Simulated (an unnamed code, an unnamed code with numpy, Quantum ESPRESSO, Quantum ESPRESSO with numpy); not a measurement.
## MgO: band edges in two programs

How far can the band-edge numbers of MgO be trusted? Compute them twice, with different programs.

Main program and level: Quantum ESPRESSO 7.5 and the unnamed code; DFT PBEsol, scalar-relativistic, plane waves, PseudoDojo stringent norm-conserving pseudopotentials, in the first sound run; inputs show where later runs differ.

Most raw output is cut from this account.

## 1. The structure

The structure is hexagonal, space group P-6m2 (No. 187). Conventional cell: a = 2.909 Å, b = 2.909 Å, c = 2.657 Å, α = 90.00°, β = 90.00°, γ = 120.00°. Nearest to Mg lie 6 O at 2.14 Å. O has 6 Mg at 2.14 Å nearest. Farther neighbours and most contacts between anions are not listed.

Structure file:

```cif
data_structure
_symmetry_space_group_name_H-M 'P 1'
_symmetry_Int_Tables_number 1
_cell_length_a 2.9094
_cell_length_b 2.9094
_cell_length_c 2.6575
_cell_angle_alpha 90.000
_cell_angle_beta 90.000
_cell_angle_gamma 120.000
_cell_volume 19.48
loop_
_atom_site_label
_atom_site_type_symbol
_atom_site_fract_x
_atom_site_fract_y
_atom_site_fract_z
_atom_site_occupancy
Mg1 Mg 0.00000 0.00000 0.00000 1
O2 O 0.33333 0.66667 0.50000 1
```

## 2. Ground state, Quantum ESPRESSO

The self-consistent density of the unstrained cell, on which its band runs build.

The input, scf.in:

```
&control
   calculation = 'scf'
   prefix = 'x'
   outdir = './tmp'
   pseudo_dir = './pseudo'
   tprnfor = .true.
   tstress = .true.
/
&system
   ibrav = 0
   nat = 2
   ntyp = 2
   ecutwfc = 92.0
   occupations = 'fixed'
   nbnd = 10
/
&electrons
   conv_thr = 1.0d-12
   mixing_beta = 0.7
   electron_maxstep = 100
/
ATOMIC_SPECIES
 Mg     24.3050  Mg.upf
 O      15.9990  O.upf
CELL_PARAMETERS angstrom
     2.909391912    0.000000000    0.000000000
    -1.454695956    2.519607305    0.000000000
     0.000000000    0.000000000    2.657496193
ATOMIC_POSITIONS crystal
 Mg     0.000000000   0.000000000   0.000000000
 O      0.333333333   0.666666667   0.500000000
K_POINTS automatic
 9 9 8 0 0 0
```

The run is started by

```console
OMP_NUM_THREADS=1 mpirun -n 4 pw.x -nk 4 -in scf.in > scf.out
```

A gap read on the k-mesh alone can miss the band edges.

This step gave:

- free energy: -2065.4424 eV
- energy per atom: -1032.7212 eV
- volume per atom: 9.740 Å³
- pressure: -0.003667 GPa
- gap on the ground-state mesh: 3.152 eV

At this level the gap is 3.15 eV on the k-mesh of the self-consistent run, which can miss the band edges.

## 3. Bands over the whole zone, Quantum ESPRESSO

Transport needs the bands over the whole zone. They are solved at fixed density on 18×18×16 points, with empty bands.

The input, nscf.in:

```
&control
  verbosity = 'high'
   calculation = 'nscf'
   prefix = 'x'
   outdir = './tmp'
   pseudo_dir = './pseudo'
/
&system
  nbnd = 16
   ibrav = 0
   nat = 2
   ntyp = 2
   ecutwfc = 92.0
   occupations = 'fixed'
/
&electrons
  diago_full_acc = .true.
  diago_thr_init = 1.0d-9
   conv_thr = 1.0d-12
   mixing_beta = 0.7
   electron_maxstep = 100
/
ATOMIC_SPECIES
 Mg     24.3050  Mg.upf
 O      15.9990  O.upf
CELL_PARAMETERS angstrom
     2.909391912    0.000000000    0.000000000
    -1.454695956    2.519607305    0.000000000
     0.000000000    0.000000000    2.657496193
ATOMIC_POSITIONS crystal
 Mg     0.000000000   0.000000000   0.000000000
 O      0.333333333   0.666666667   0.500000000
K_POINTS automatic
 18 18 16 0 0 0
```

The run is started by

```console
OMP_NUM_THREADS=1 mpirun -n 4 pw.x -nk 4 -in nscf.in > nscf.out
```

This step gave:

```yaml
gap_on_the_band_mesh: 3.152 eV
```

## 4. Effective masses, Quantum ESPRESSO

The curvature is taken from levels at small steps around each extremum, in 13 directions and at two step lengths.

bands.in, as its differences from nscf.in of step 3:

```diff
@@ -2,3 +2,3 @@
   verbosity = 'high'
-   calculation = 'nscf'
+   calculation = 'bands'
    prefix = 'x'
@@ -32,3 +32,12 @@
  O      0.333333333   0.666666667   0.500000000
-K_POINTS automatic
- 18 18 16 0 0 0
+K_POINTS crystal
+ 159
+   0.000000000  0.000000000  0.000000000 1
+   0.003704353 -0.001852176  0.000000000 1
+   0.000000000  0.003208064  0.000000000 1
+   0.000000000  0.000000000  0.003383629 1
+   0.002619373  0.000958757  0.000000000 1
+   0.002619373 -0.003578130  0.000000000 1
+   0.002619373 -0.001309687  0.002392587 1
+   0.002619373 -0.001309687 -0.002392587 1
+      [... 151 more points cut here ...]
```

The run is started by

```console
OMP_NUM_THREADS=1 mpirun -n 4 pw.x -nk 4 -in bands.in > bands.out
```

Numbers from this step:

```
gap                             : 3.152 eV
least direct gap at the extrema : 3.570 eV
```

Principal masses from central differences at 0.008 and 0.03 1/Å; none where several bands meet, where no mass tensor could be fitted or where the gap at the point is too small for a parabola; 0.04 and 0.08 1/Å away from Γ, extrapolated to zero step, since the plane-wave count jumps with k. Band extrema:

| band | point | k1 | k2 | k3 | valleys in the zone | degeneracy | E - E_VBM (eV) | direct gap there (eV) | m1 (m_e) | m2 (m_e) | m3 (m_e) | DOS mass of one valley (m_e) | conductivity mass (m_e) | non-parabolicity (1/eV) |
| --- | --- | --- | --- | --- | --- | --- | --- | --- | --- | --- | --- | --- | --- | --- |
| conduction | Γ | 0 | 0 | 0 | 1 | 1 | 3.152 | 3.57 | 0.291 | 0.31 | 0.31 | 0.304 | 0.304 | - |
| valence | K | 0.3333 | 0.3333 | 0 | 2 | 1 | 0 | 8.512 | 0.463 | 11.9 | 11.9 | 4.03 | 1.29 | - |
| valence | A | 0 | 0 | -0.5 | 1 | 2 | -0.0866 | 8.518 | - | - | - | - | - | - |

Cartesian directions of the cell. Directional masses, by row:

| band | point | branch from the edge | offset from the edge (eV) | m along 100 (m_e) | m along 010 (m_e) | m along 001 (m_e) | m along 110 (m_e) | m along 101 (m_e) | m along 011 (m_e) | m along 111 (m_e) |
| --- | --- | --- | --- | --- | --- | --- | --- | --- | --- | --- |
| conduction | Γ | 1 | 0 | 0.31 | 0.31 | 0.291 | 0.31 | 0.3 | 0.3 | 0.304 |
| valence | K | 1 | 0 | 11.9 | 11.9 | 0.463 | 11.9 | 0.891 | 0.891 | 1.29 |
| valence | A | 1 | 0 | 2.88 | 2.88 | 3.87 | 2.88 | 3.3 | 3.3 | 3.15 |
| valence | A | 2 | 0 | 0.535 | 0.535 | 3.87 | 0.535 | 0.94 | 0.94 | 0.751 |

The refined gap is 3.152 eV, within a few meV of the value on the ground-state mesh.

## 5. Transport from the interpolated bands, Quantum ESPRESSO

The bands are interpolated by star functions and summed on a fine mesh. With rigid bands and one relaxation time τ, the Seebeck coefficient is free of τ and the conductivities scale with it.

This step: DFT PBEsol, scalar-relativistic, plane waves, PseudoDojo stringent norm-conserving pseudopotentials (Quantum ESPRESSO with numpy post-processing).

This step gave:

```yaml
hole_density_of_states_mass_at_300_k: 7.33 m_e, all valleys
electron_density_of_states_mass_at_300_k: 0.307 m_e, all valleys; rough where light
gap_used: 3.152 eV
```

Mean of the diagonal. Seebeck coefficient against n-type doping:

| n-type doping (cm^-3) | 300 K (μV/K) | 600 K (μV/K) | 900 K (μV/K) |
| --- | --- | --- | --- |
| 1.0e17 | -539 | -630 | -685 |
| 1.0e18 | -342 | -433 | -487 |
| 3.0e18 | -251 | -339 | -393 |
| 1.0e19 | - | -240 | -292 |
| 3.0e19 | - | -158 | -204 |
| 1.0e20 | -44.4 | -85.7 | -121 |
| 3.0e20 | -22.5 | -45.2 | -67 |
| 1.0e21 | -10.8 | -22.8 | - |

Mean of the diagonal. The Seebeck coefficient by p-type doping:

| p-type doping (cm^-3) | 300 K (μV/K) | 600 K (μV/K) | 900 K (μV/K) |
| --- | --- | --- | --- |
| 1.0e17 | 963 | 1062 | 1110 |
| 1.0e18 | 765 | 864 | 912 |
| 3.0e18 | 670 | 769 | 817 |
| 1.0e19 | 567 | 665 | 713 |
| 3.0e19 | 473 | 571 | 619 |
| 1.0e20 | 370 | 467 | 515 |
| 3.0e20 | 280 | 374 | 420 |
| 1.0e21 | 188 | 272 | 318 |

Settings: bands on 18×18×16 points, 2111 star functions (5 a point), sums on 105×105×96; no shift of the gap.

## 6. Deformation potentials, Quantum ESPRESSO

Levels of different cells share no zero. Differences between bands need none; single edges are taken against the potential at the nuclei and a deep semicore band.

Numbers from this step:

```
modulus for uniform scaling (Voigt)     : 146.2 GPa
conduction volume potential             : -4.871 eV, from the deepest semicore band
valence volume potential                : 2.77 eV, from the deepest semicore band
longitudinal constants                  : 336.1, 336.1, 559.1 GPa, along x, y and z of the run's Cartesian frame, ions relaxed
effective acoustic potentials           : 5.26, 5.12 eV, electrons and holes, as the scattering model takes them: the volume part, with a shear part where a uniaxial potential or b and d were obtained; below cubic symmetry the r.m.s. over the strain directions that were run, each counted once
bulk modulus                            : 144.6 GPa
volume deformation potential of the gap : -7.642 eV, dE_gap/dlnV
pressure coefficient of the gap         : 55.3 meV/GPa
```

Central differences at +-0.01; hydro per unit volume strain; mean over a degenerate set; potential at the nuclei: smooth potential under a Gaussian of 0.2 Å, mean over atoms; neither reference gives absolute potentials. Deformation, by row:

| strain | band | point | kx (Å⁻¹) | ky (Å⁻¹) | kz (Å⁻¹) | dE/d(strain), from the electrostatic potential at the nuclei (eV) | the same from the deepest semicore band (eV) | lowest branch less the mean (eV) | highest branch less the mean (eV) |
| --- | --- | --- | --- | --- | --- | --- | --- | --- | --- |
| hydro | conduction | Γ | 0 | 0 | 0 | -5.944 | -4.871 | - | - |
| hydro | valence | K | 0.72 | -1.247 | 0 | 1.698 | 2.77 | - | - |
| xx | conduction | Γ | 0 | 0 | 0 | -5.213 | -4.248 | - | - |
| xx | valence | K | 0.72 | -1.247 | 0 | 5.135 | 6.1 | - | - |
| zz | conduction | Γ | 0 | 0 | 0 | -7.393 | -6.104 | - | - |
| zz | valence | K | 0.72 | -1.247 | 0 | -5.181 | -3.892 | - | - |

One per cent more volume, by uniform scaling, moves the gap of 3.15 eV by -76 meV.

## 7. Zone-centre phonons and dielectric response, Quantum ESPRESSO

Polar scattering is set by the two dielectric constants and the longitudinal optical modes, which linear response at the zone centre gives.

This step: DFT PBEsol, scalar-relativistic, plane waves, PseudoDojo stringent norm-conserving pseudopotentials (Quantum ESPRESSO 7.5).

The input, ph.in:

```
phonons
&inputph
   prefix = 'x'
   outdir = './tmp'
   fildyn = 'g.dyn'
   tr2_ph = 1.0d-16
   epsil = .true.
/
0.000000000 0.000000000 0.000000000
```

scf.in is that of step 2.

The run is started by

```console
OMP_NUM_THREADS=1 mpirun -n 4 ph.x -nk 4 -in ph.in > ph.out
```

This step gave:

```
Γ frequencies : -24.97, -24.97, 7.56, 325.4, 325.4, 335.4 cm⁻¹ (negative: imaginary), no sum rule, no LO-TO term
Γ symmetry    : E' I+R, E' I+R, A''2 I, E' I+R, E' I+R, A''2 I
```

ε∞:

```
3.44 0.00 0.00
0.00 3.44 0.00
0.00 0.00 3.54
```

Born charge (rows field, columns displacement), before the sum rule (e), principal values of the symmetric part by kind of site:

| atom | atoms with these values | low | middle | high | mean |
| --- | --- | --- | --- | --- | --- |
| Mg1 | 1 | 1.99 | 1.99 | 2.11 | 2.03 |
| O2 | 1 | -2.11 | -1.99 | -1.99 | -2.03 |

In full for O2:

```
-1.99  0.00  0.00
 0.00 -1.99  0.00
 0.00  0.00 -2.11
```

Normalised displacements of the dynamical-matrix file; no sum rule. The modes at Γ (shares of kinetic energy by element, %) (negative means imaginary):

| mode | frequency (cm⁻¹) | symmetry | Mg % | O % |
| --- | --- | --- | --- | --- |
| 1 | -25.0 | E' I+R | 59 | 41 |
| 2 | -25.0 | E' I+R | 59 | 41 |
| 3 | 7.6 | A''2 I | 59 | 41 |
| 4 | 325.4 | E' I+R | 41 | 59 |
| 5 | 325.4 | E' I+R | 41 | 59 |
| 6 | 335.4 | A''2 I | 41 | 59 |

Displacements in mode 2 (-25.0 cm⁻¹), the largest set to 1:
```
Mg1 0.97 0.00 0.00
O2  1.00 0.00 0.00
```

Displacements in mode 6 (335.4 cm⁻¹), the largest set to 1:
```
Mg1  0.00  0.00 -0.68
O2   0.00  0.00  1.00
```

The three lowest modes stand at up to 25 cm⁻¹ in size, where pure translations would give zero.

## 8. Modes, infrared intensities and the static constant, Quantum ESPRESSO

The dynamical matrix is diagonalised with the sum rule, and the modes' dipoles give the ionic part of the static constant.

The input, dynmat.in:

```
&input
   fildyn = 'g.dyn'
   asr = 'simple'
   fileig = 'dynmat.eig'
   lperm = .true.
/
```

The run is started by

```console
dynmat.x -in dynmat.in > dynmat.out
```

Numbers from this step:

```
frequencies : 0, 0, 0, 327.3, 327.3, 336.4 cm⁻¹
```

Unit eigenvectors of the mass-weighted matrix after the sum rule; no LO-TO term. The modes at Γ (shares of kinetic energy by element, %):

| mode | frequency (cm⁻¹) | symmetry | Mg % | O % |
| --- | --- | --- | --- | --- |
| 1 | 0.0 | E' I+R | 60 | 40 |
| 2 | 0.0 | E' I+R | 60 | 40 |
| 3 | 0.0 | A''2 I | 60 | 40 |
| 4 | 327.3 | E' I+R | 40 | 60 |
| 5 | 327.3 | E' I+R | 40 | 60 |
| 6 | 336.4 | A''2 I | 40 | 60 |

Displacements in mode 5 (327.3 cm⁻¹), the largest set to 1:
```
Mg1 -0.66  0.00  0.00
O2   1.00  0.00  0.00
```

Displacements in mode 6 (336.4 cm⁻¹), the largest set to 1:
```
Mg1  0.00  0.00 -0.66
O2   0.00  0.00  1.00
```

Each mode apart, no LO-TO term. Infrared lines, with heights relative to the strongest:

| position (cm⁻¹) | lines merged | label | IR intensity, relative |
| --- | --- | --- | --- |
| 327 | 2 | E' I+R | 100 |
| 336 | 1 | A''2 I | 56 |

ε₀ (ions relaxed, fixed cell):

```
13.09  0.00  0.00
 0.00 13.09  0.00
 0.00  0.00 13.83
```

The highest mode in this list at Γ, 336.4 cm⁻¹, has its largest share on O (60 % of the kinetic energy). The strongest infrared line lies at 327 cm⁻¹ (E' I+R), followed by 336 (A''2 I).

## 9. Bands over the whole zone, the unnamed code

This step: DFT PBEsol, scalar-relativistic, plane waves, PAW (unnamed code).

The input, input.yaml:

```yaml
crystal:
  lattice:
    - [2.9093919118, 0.0, 0.0]
    - [-1.4546959559, 2.5196073052, 0.0]
    - [0.0, 0.0, 2.657496193]
  atoms:
    - { symbol: Mg, position: [0.0, 0.0, 0.0] }
    - { symbol: O, position: [0.3333333333, 0.6666666667, 0.5] }
kpoints:
  mp_grid: { grid: [9, 9, 8] }
  band_path:
    path:
      - [[0.0, 0.0, 0.0], [0.5, 0.0, 0.0], [0.33333333, 0.33333333, 0.0], [0.0, 0.0, 0.0], [0.0, 0.0, 0.5], [0.5, 0.0, 0.5], [0.33333333, 0.33333333, 0.5], [0.0, 0.0, 0.5]]
      - [[0.5, 0.0, 0.5], [0.5, 0.0, 0.0]]
      - [[0.33333333, 0.33333333, 0.5], [0.33333333, 0.33333333, 0.0]]
    npoints: 8
hamiltonian:
  xc: pbesol
scf:
  occupations: { method: gaussian, width: 0.01 }
  n_extra_bands: 8
output:
  eigenvalues: true
  boltztrap: { nscf_kmesh: [18, 18, 16] }
checkpoint:
  read: start.run
  write: ck
  compress: false
  write_wavefunctions: false
  write_every: 100000
```

The run is started by

```console
dft run input.yaml --threads 4 --pin off --max-ram 9216MiB --backend cpu --events-out ev --progress --plain --runs-dir out
```

The job ended after 2.9 s (4 threads; peak memory 0.28 GiB).

This step gave:

```yaml
free_energy: -2475.1878 eV
energy_per_atom: -1237.5939 eV
gap_on_the_ground_state_mesh: 3.138 eV
direct_gap_on_the_ground_state_mesh: 3.552 eV
```

The electronic bands at the labelled points (eV, zero at the Fermi level of the run; v1 is the highest filled band, c1 the lowest empty one):

| point | v3 | v2 | v1 | c1 |
| --- | --- | --- | --- | --- |
| Γ | -2.18 | -2.18 | -1.98 | 1.57 |
| halfway | -4.81 | -2.56 | -1.81 | 3.92 |
| M | -6.62 | -2.91 | -1.62 | 5.05 |
| halfway | -6.29 | -3.90 | -1.60 | 6.05 |
| K | -5.38 | -5.37 | -1.57 | 6.93 |
| halfway | -5.09 | -3.01 | -1.76 | 4.54 |
| Γ | -2.18 | -2.18 | -1.98 | 1.57 |
| halfway | -5.00 | -1.93 | -1.93 | 3.87 |
| A | -7.10 | -1.66 | -1.66 | 6.85 |
| halfway | -6.33 | -3.53 | -2.06 | 5.90 |
| L | -5.40 | -5.04 | -2.42 | 4.22 |
| halfway | -5.31 | -4.80 | -3.08 | 4.46 |
| H | -5.19 | -4.15 | -4.14 | 4.72 |
| halfway | -6.12 | -3.77 | -2.38 | 5.61 |
| A | -7.10 | -1.66 | -1.66 | 6.85 |
| jump to L | -5.40 | -5.04 | -2.42 | 4.22 |
| halfway | -5.92 | -3.72 | -2.68 | 5.40 |
| M | -6.62 | -2.91 | -1.62 | 5.05 |
| jump to H | -5.19 | -4.15 | -4.14 | 4.72 |
| halfway | -4.83 | -4.80 | -3.57 | 6.03 |
| K | -5.38 | -5.37 | -1.57 | 6.93 |

The path shows an indirect gap of 3.14 eV (valence top at K, conduction bottom at Γ). The least direct gap is 3.55 eV.

## 10. Effective masses, the unnamed code

input.yaml, the sections that differ from step 9:

```yaml
kpoints:
  mp_grid: { grid: [9, 9, 8] }
output:
  eigenvalues: true
  eigenstates:
    kpoints:
      - [0.0, 0.0, 0.0]
      - [0.003704353, -0.001852176, 0.0]
      - [0.0, 0.003208064, 0.0]
      - [0.0, 0.0, 0.003383629]
      - [0.002619373, 0.000958757, 0.0]
      - [0.002619373, -0.00357813, 0.0]
      - [0.002619373, -0.001309687, 0.002392587]
      - [0.002619373, -0.001309687, -0.002392587]
      [... 151 more points cut here ...]
# crystal, hamiltonian, scf, checkpoint: as in step 9
```

Elapsed: 2 s, on 4 threads; peak memory 0.27 GiB; 6 s of CPU time.

This step gave:

```yaml
gap: 3.138 eV
least_direct_gap_at_the_extrema: 3.552 eV
```

Principal masses from central differences at 0.008 and 0.03 1/Å; none where several bands meet, where no mass tensor could be fitted or where the gap at the point is too small for a parabola. Band extrema:

| band | point | k1 | k2 | k3 | valleys in the zone | degeneracy | E - E_VBM (eV) | direct gap there (eV) | m1 (m_e) | m2 (m_e) | m3 (m_e) | DOS mass of one valley (m_e) | conductivity mass (m_e) | non-parabolicity (1/eV) |
| --- | --- | --- | --- | --- | --- | --- | --- | --- | --- | --- | --- | --- | --- | --- |
| conduction | Γ | 0 | 0 | 0 | 1 | 1 | 3.138 | 3.552 | 0.289 | 0.308 | 0.308 | 0.302 | 0.302 | - |
| valence | K | 0.3333 | 0.3333 | 0 | 2 | 1 | 0 | 8.504 | 0.462 | 12 | 12 | 4.05 | 1.29 | - |
| valence | A | 0 | 0 | -0.5 | 1 | 2 | -0.0857 | 8.509 | - | - | - | - | - | - |

Cartesian directions of the cell. Directional masses, by row:

| band | point | branch from the edge | offset from the edge (eV) | m along 100 (m_e) | m along 010 (m_e) | m along 001 (m_e) | m along 110 (m_e) | m along 101 (m_e) | m along 011 (m_e) | m along 111 (m_e) |
| --- | --- | --- | --- | --- | --- | --- | --- | --- | --- | --- |
| conduction | Γ | 1 | 0 | 0.308 | 0.308 | 0.289 | 0.308 | 0.298 | 0.298 | 0.302 |
| valence | K | 1 | 0 | 12 | 12 | 0.461 | 12 | 0.889 | 0.889 | 1.29 |
| valence | A | 1 | 0 | 2.86 | 2.86 | 3.87 | 2.86 | 3.29 | 3.29 | 3.13 |
| valence | A | 2 | 0 | 0.534 | 0.534 | 3.87 | 0.534 | 0.938 | 0.938 | 0.75 |

The refined gap is 3.138 eV, within a few meV of the value on the ground-state mesh.

## 11. Transport from the interpolated bands, the unnamed code

This step: DFT PBEsol, scalar-relativistic, plane waves, PAW (unnamed code with numpy post-processing).

Numbers from this step:

* hole density-of-states mass at 300 K: 7.38 m_e, all valleys
* electron density-of-states mass at 300 K: 0.306 m_e, all valleys; rough where light
* gap used: 3.138 eV

(Continued in part 2 of 2.)

[Launcher and loader lines and one remark on files are left out of these logs.]

[Logs are printed without paths, hosts, clocks, repeated set-up lines and the standing remarks that a program may print on its own settings, such as how far it seeks lower states.]

[Hosts, paths, dates, database ids (printed as entryN), source tags and the programs' standing remarks are cut or masked in the printed files.]
